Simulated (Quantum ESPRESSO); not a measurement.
# MgO (Periclase): zone-centre phonons

Aim: the zone-centre modes of MgO (Periclase).

Program: Quantum ESPRESSO 7.5. Level of theory: DFT LDA, scalar-relativistic, plane waves, PseudoDojo norm-conserving pseudopotentials. Results are calculated unless marked as measured.

The experiments to compare with:

For MgO, rocksalt (bulk crystal), “Infrared Optical Properties of Ferropericlase (Mg1-xFexO): Experiment and Theory” (2007, arxiv:0704.2267) quotes earlier work: lattice constant a (cubic lattice constant) 4.212 Å [literature value, temperature not stated]; ε∞ (high-frequency dielectric constant) 2.95 ± 0.1 at 295 K; infrared mode (TO phonon at Gamma (T1u)) 396.5 cm⁻¹ at 295 K.

The database entry behind the starting cell differs from later determinations by our own check (about 0.1 % long), so it need not match the best structure at ambient conditions.

### Step 1. Set-up

The structure is cubic, space group Fm-3m (No. 225). Conventional cell: a = 4.217 Å, b = 4.217 Å, c = 4.217 Å, α = 90.00°, β = 90.00°, γ = 90.00°. Nearest to Mg lie 6 O at 2.11 Å. Nearest to O lie 6 Mg at 2.11 Å. Farther neighbours and most contacts between anions are not listed.

### Step 2. A probe with smearing

A cheap run with smearing and empty bands tells whether the crystal has a gap, which decides between fixed occupations and smearing later on.

Contents of probe.in:

```
&control
   calculation = 'scf'
   prefix = 'x'
   outdir = './tmp'
   pseudo_dir = './pseudo'
   tprnfor = .true.
   tstress = .true.
   verbosity = 'high'
/
&system
   ibrav = 0
   nat = 2
   ntyp = 2
   ecutwfc = 84.0
   occupations = 'smearing'
   smearing = 'gaussian'
   degauss = 0.01
/
&electrons
   conv_thr = 1.0d-07
   mixing_beta = 0.7
   electron_maxstep = 100
/
ATOMIC_SPECIES
 Mg     24.3050  Mg.upf
 O      15.9990  O.upf
CELL_PARAMETERS angstrom
     0.000000000    2.108500000    2.108500000
     2.108500000    0.000000000    2.108500000
     2.108500000    2.108500000    0.000000000
ATOMIC_POSITIONS crystal
 Mg     0.000000000   0.000000000   0.000000000
 O      0.500000000   0.500000000   0.500000000
K_POINTS automatic
 8 8 8 0 0 0
```

On the command line:

```sh
OMP_NUM_THREADS=1 mpirun -n 4 pw.x -nk 4 -in probe.in > probe.out
```

What it wrote:

```text
[banners, grids, parts of the stress and lines that vanish by symmetry left out]
Program PWSCF v.7.5
     Message from routine setup:
     using ibrav=0 with symmetry is DISCOURAGED, use correct ibrav instead
[...]
kinetic-energy cutoff     =      84.0000  Ry
     charge density cutoff     =     336.0000  Ry
     scf convergence threshold =      1.0E-07
[...]
Exchange-correlation= SLA  PW   NOGX NOGC
                           (   1   4   0   0   0   0   0)
[...]
48 Sym. Ops., with inversion, found
[...]
(     0          1          0      )
                  (     0          0          1      )
[...]
( -0.0000000  1.0000000  0.0000000 )
                  ( -0.0000000  0.0000000  1.0000000 )
[...]
(     1          0         -1      )
                  (     0          0         -1      )
[...]
(  0.0000000 -1.0000000 -0.0000000 )
[...]
(    -1          1          0      )
                  (     0          1         -1      )
[...]
( -1.0000000  0.0000000 -0.0000000 )
                  ( -0.0000000  1.0000000 -0.0000000 )
[...]
number of k points=    29  Gaussian smearing, width (Ry)=  0.0100
[...]
End of self-consistent calculation
[...]
the Fermi energy is    10.1913 ev
!    total energy              =    -151.83405386 Ry
[...]
convergence has been achieved in   7 iterations
[...]
atom    1 type  1   force =    -0.00000000    0.00000000   -0.00000000
     atom    2 type  2   force =     0.00000000   -0.00000000   -0.00000000
[...]
Total force =     0.000000     Total SCF correction =     0.000000
[...]
total   stress  (Ry/bohr**3)                   (kbar)     P=      -65.28
[...]
XML data file, charge density, pseudopotentials, collected wavefunctions

   JOB DONE.
```

The job ended after 4.7 s (4 MPI ranks of Intel Xeon Platinum 8175M at 2.50GHz (Skylake/Cascade Lake), shared host; 18 s of CPU time).

Read from the output:

* volume per atom: 9.374 Å³
* pressure: -6.528 GPa
* gap on the k-mesh: 4.655 eV

A gap of 4.7 eV opens on this mesh, so the crystal is taken as an insulator; the start stands at -6.5 GPa.

### Step 3. Relaxation

The relaxation runs at a cutoff a fifth above that of the response, since stress converges more slowly with the basis than frequencies do. Forces and stress are brought to rest with tight thresholds.

Contents of relax.in:

```
&control
   calculation = 'vc-relax'
   prefix = 'x'
   outdir = './tmp'
   pseudo_dir = './pseudo'
   tprnfor = .true.
   tstress = .true.
   forc_conv_thr = 2.0d-05
   etot_conv_thr = 1.0d-07
   nstep = 40
/
&system
   ibrav = 0
   nat = 2
   ntyp = 2
   ecutwfc = 101
   occupations = 'fixed'
   nbnd = 10
/
&electrons
   conv_thr = 1.0d-11
   mixing_beta = 0.7
   electron_maxstep = 100
/
&ions
/
&cell
   press_conv_thr = 0.2
/
ATOMIC_SPECIES
 Mg     24.3050  Mg.upf
 O      15.9990  O.upf
CELL_PARAMETERS angstrom
     0.000000000    2.108500000    2.108500000
     2.108500000    0.000000000    2.108500000
     2.108500000    2.108500000    0.000000000
ATOMIC_POSITIONS crystal
 Mg     0.000000000   0.000000000   0.000000000
 O      0.500000000   0.500000000   0.500000000
K_POINTS automatic
 8 8 8 0 0 0
```

On the command line:

```sh
OMP_NUM_THREADS=1 mpirun -n 4 pw.x -nk 4 -in relax.in > relax.out
```

What it wrote:

```text
[banners, grids, parts of the stress and lines that vanish by symmetry left out]
[banner, memory and clock lines left out]
Program PWSCF v.7.5

[...]
kinetic-energy cutoff     =     101.0000  Ry
     charge density cutoff     =     404.0000  Ry
     scf convergence threshold =      1.0E-11
[...]
energy convergence thresh.=      1.0E-07
     force convergence thresh. =      2.0E-05
     press convergence thresh. =      2.0E-01
     Exchange-correlation= SLA  PW   NOGX NOGC
                           (   1   4   0   0   0   0   0)
[...]
48 Sym. Ops., with inversion, found
[...]
number of k points=    29
[...]
End of self-consistent calculation
[...]
highest occupied, lowest unoccupied level (ev):     7.6475   12.3031
!    total energy              =    -151.83410092 Ry
[...]
convergence has been achieved in  12 iterations
[...]
atom    1 type  1   force =     0.00000000   -0.00000000   -0.00000000
     atom    2 type  2   force =    -0.00000000    0.00000000    0.00000000
     Total force =     0.000000     Total SCF correction =     0.000000
[...]
total   stress  (Ry/bohr**3)                   (kbar)     P=      -64.34
[...]
number of bfgs steps    =   0
[...]
CELL_PARAMETERS (angstrom)
[...]
ATOMIC_POSITIONS (crystal)
Mg              -0.0000000000        0.0000000000        0.0000000000
O                0.5000000000        0.5000000000        0.5000000000
[...]
New effective cutoffs (rho, wfc):  411.79  103.22
[...]
End of self-consistent calculation
[...]
highest occupied, lowest unoccupied level (ev):     8.0589   13.0428
!    total energy              =    -151.83519926 Ry
[...]
convergence has been achieved in   7 iterations
[...]
atom    1 type  1   force =    -0.00000000    0.00000000   -0.00000000
     atom    2 type  2   force =     0.00000000    0.00000000    0.00000000
     Total force =     0.000000     Total SCF correction =     0.000000
[...]
total   stress  (Ry/bohr**3)                   (kbar)     P=      -12.91
[...]
number of bfgs steps    =   1
[...]
CELL_PARAMETERS (angstrom)
[...]
ATOMIC_POSITIONS (crystal)
Mg              -0.0000000000       -0.0000000000        0.0000000000
O                0.5000000000        0.5000000000        0.5000000000
[...]
New effective cutoffs (rho, wfc):  414.03  103.78
[...]
End of self-consistent calculation
[...]
highest occupied, lowest unoccupied level (ev):     8.1622   13.2291
!    total energy              =    -151.83524010 Ry
[...]
convergence has been achieved in   7 iterations
[...]
atom    1 type  1   force =    -0.00000000   -0.00000000    0.00000000
     atom    2 type  2   force =     0.00000000   -0.00000000    0.00000000
     Total force =     0.000000     Total SCF correction =     0.000000
[...]
total   stress  (Ry/bohr**3)                   (kbar)     P=        0.86
[...]
number of bfgs steps    =   2
[...]
CELL_PARAMETERS (angstrom)
[...]
ATOMIC_POSITIONS (crystal)
[...]
New effective cutoffs (rho, wfc):  413.89  103.74
[...]
End of self-consistent calculation
[...]
highest occupied, lowest unoccupied level (ev):     8.1558   13.2174
!    total energy              =    -151.83524027 Ry
[...]
convergence has been achieved in   5 iterations
[...]
atom    1 type  1   force =     0.00000000    0.00000000    0.00000000
     atom    2 type  2   force =     0.00000000    0.00000000   -0.00000000
     Total force =     0.000000     Total SCF correction =     0.000000
[...]
total   stress  (Ry/bohr**3)                   (kbar)     P=       -0.01
[...]
number of bfgs steps    =   3
[...]
small trust_radius: resetting bfgs history
[...]
CELL_PARAMETERS (angstrom)
[...]
ATOMIC_POSITIONS (crystal)
[...]
New effective cutoffs (rho, wfc):  413.89  103.74
[...]
End of self-consistent calculation
[...]
highest occupied, lowest unoccupied level (ev):     8.1558   13.2176
!    total energy              =    -151.83524027 Ry
[...]
convergence has been achieved in   1 iterations
[...]
atom    1 type  1   force =     0.00000000    0.00000000    0.00000000
     atom    2 type  2   force =     0.00000000    0.00000000    0.00000000
     Total force =     0.000000     Total SCF correction =     0.000000
[...]
total   stress  (Ry/bohr**3)                   (kbar)     P=        0.00
[...]
bfgs converged in   5 scf cycles and   4 bfgs steps
[...]
End of BFGS Geometry Optimization
     Final enthalpy           =    -151.8352402744 Ry
     File ./tmp/x.bfgs deleted, as requested
[...]
CELL_PARAMETERS (angstrom)
[...]
ATOMIC_POSITIONS (crystal)
Mg               0.0000000000       -0.0000000000        0.0000000000
O                0.5000000000        0.5000000000        0.5000000000
[...]
Final scf calculation at the relaxed structure.
[...]
kinetic-energy cutoff     =     101.0000  Ry
     charge density cutoff     =     404.0000  Ry
     scf convergence threshold =      1.0E-13
[...]
press convergence thresh. =      2.0E-01
     Exchange-correlation= SLA  PW   NOGX NOGC
                           (   1   4   0   0   0   0   0)
[...]
48 Sym. Ops., with inversion, found
[...]
number of k points=    29
[...]
End of self-consistent calculation
[...]
highest occupied, lowest unoccupied level (ev):     8.1558   13.2176
!    total energy              =    -151.83523738 Ry
[...]
convergence has been achieved in  12 iterations
[...]
atom    1 type  1   force =     0.00000000    0.00000000   -0.00000000
     atom    2 type  2   force =    -0.00000000   -0.00000000    0.00000000
     Total force =     0.000000     Total SCF correction =     0.000000
[...]
total   stress  (Ry/bohr**3)                   (kbar)     P=       -0.04
[...]
XML data file, charge density, pseudopotentials, collected wavefunctions
```

Elapsed: 23 s, on 4 MPI ranks; 90 s of CPU time.

Relaxation path:

```
step  energy less that of the first step (eV)  largest force (eV/Å)  pressure (GPa)  volume (Å³)
   1                                   0.0000                0.0000           -6.43        18.75
   2                                  -0.0149                0.0000           -1.29        18.14
   3                                  -0.0155                0.0000            0.09        17.99
   4                                  -0.0155                0.0000            0.00        18.00
   5                                  -0.0155                0.0000            0.00        18.00
   6                                  -0.0155                0.0000            0.00        18.00
```

```
conventional cell, symmetrised  before  after  change
                         a (Å)   4.217  4.160  -1.3 %
                         b (Å)   4.217  4.160  -1.3 %
                         c (Å)   4.217  4.160  -1.3 %
              volume (Å³/atom)    9.37   9.00  -4.0 %
```

The relaxed structure:

```cif
data_structure
_symmetry_space_group_name_H-M 'P 1'
_symmetry_Int_Tables_number 1
_cell_length_a 2.9418
_cell_length_b 2.9418
_cell_length_c 2.9418
_cell_angle_alpha 60.000
_cell_angle_beta 60.000
_cell_angle_gamma 60.000
_cell_volume 18.00
loop_
_atom_site_label
_atom_site_type_symbol
_atom_site_fract_x
_atom_site_fract_y
_atom_site_fract_z
_atom_site_occupancy
Mg1 Mg 0.00000 0.00000 0.00000 1
O2 O 0.50000 0.50000 0.50000 1
```

The last row of the table of steps is pw.x's closing run on a basis chosen anew for the final cell, so its energy can jump.

This step gave:

```yaml
volume_per_atom: 9.001 Å³
pressure: -0.004 GPa
gap_on_the_k_mesh: 5.062 eV
```

The volume changes by -4.0 % from the cell with which this run began.

### Step 4. Ground state

Perturbation theory inherits every error of the wavefunctions, so the threshold is set near the limit of the arithmetic. With a gap, occupations are fixed, which also allows the response to an electric field.

Contents of scf.in:

```
&control
   calculation = 'scf'
   prefix = 'x'
   outdir = './tmp'
   pseudo_dir = './pseudo'
   tprnfor = .true.
   tstress = .true.
/
&system
   ibrav = 0
   nat = 2
   ntyp = 2
   ecutwfc = 84.0
   occupations = 'fixed'
   nbnd = 10
/
&electrons
   conv_thr = 1.0d-12
   mixing_beta = 0.7
   electron_maxstep = 100
/
ATOMIC_SPECIES
 Mg     24.3050  Mg.upf
 O      15.9990  O.upf
CELL_PARAMETERS angstrom
     0.000000000    2.080161141    2.080161141
     2.080161141    0.000000000    2.080161141
     2.080161141    2.080161141    0.000000000
ATOMIC_POSITIONS crystal
 Mg     0.000000000   0.000000000   0.000000000
 O      0.500000000   0.500000000   0.500000000
K_POINTS automatic
 8 8 8 0 0 0
```

On the command line:

```sh
OMP_NUM_THREADS=1 mpirun -n 4 pw.x -nk 4 -in scf.in > scf.out
```

What it wrote:

```text
[banners, grids, parts of the stress and lines that vanish by symmetry left out]
[banner, memory and clock lines left out]
Program PWSCF v.7.5

[...]
kinetic-energy cutoff     =      84.0000  Ry
     charge density cutoff     =     336.0000  Ry
     scf convergence threshold =      1.0E-12
[...]
Exchange-correlation= SLA  PW   NOGX NOGC
                           (   1   4   0   0   0   0   0)
[...]
48 Sym. Ops., with inversion, found
[...]
number of k points=    29
[...]
End of self-consistent calculation
[...]
highest occupied, lowest unoccupied level (ev):     8.1559   13.2176
!    total energy              =    -151.83519053 Ry
[...]
convergence has been achieved in  13 iterations
[...]
atom    1 type  1   force =     0.00000000    0.00000000    0.00000000
     atom    2 type  2   force =     0.00000000    0.00000000    0.00000000
     Total force =     0.000000     Total SCF correction =     0.000000
[...]
total   stress  (Ry/bohr**3)                   (kbar)     P=       -0.65
[...]
XML data file, charge density, pseudopotentials, collected wavefunctions
```

It took 5.9 s on 4 MPI ranks; 23 s of CPU time.

This step gave:

```yaml
pressure: -0.065 GPa
```

The cell stands at -0.065 GPa, close enough for phonons.

(Part 1 of 2 ends here.)

[Host names and launcher messages were left out of these logs when they were recorded.]

[Logs are printed without paths, hosts, clocks, repeated set-up lines and the standing remarks that a program may print on its own settings, such as how far it seeks lower states.]

[Hosts, paths, dates, database ids (printed as entryN), source tags and the programs' standing remarks are cut or masked in the printed files.]
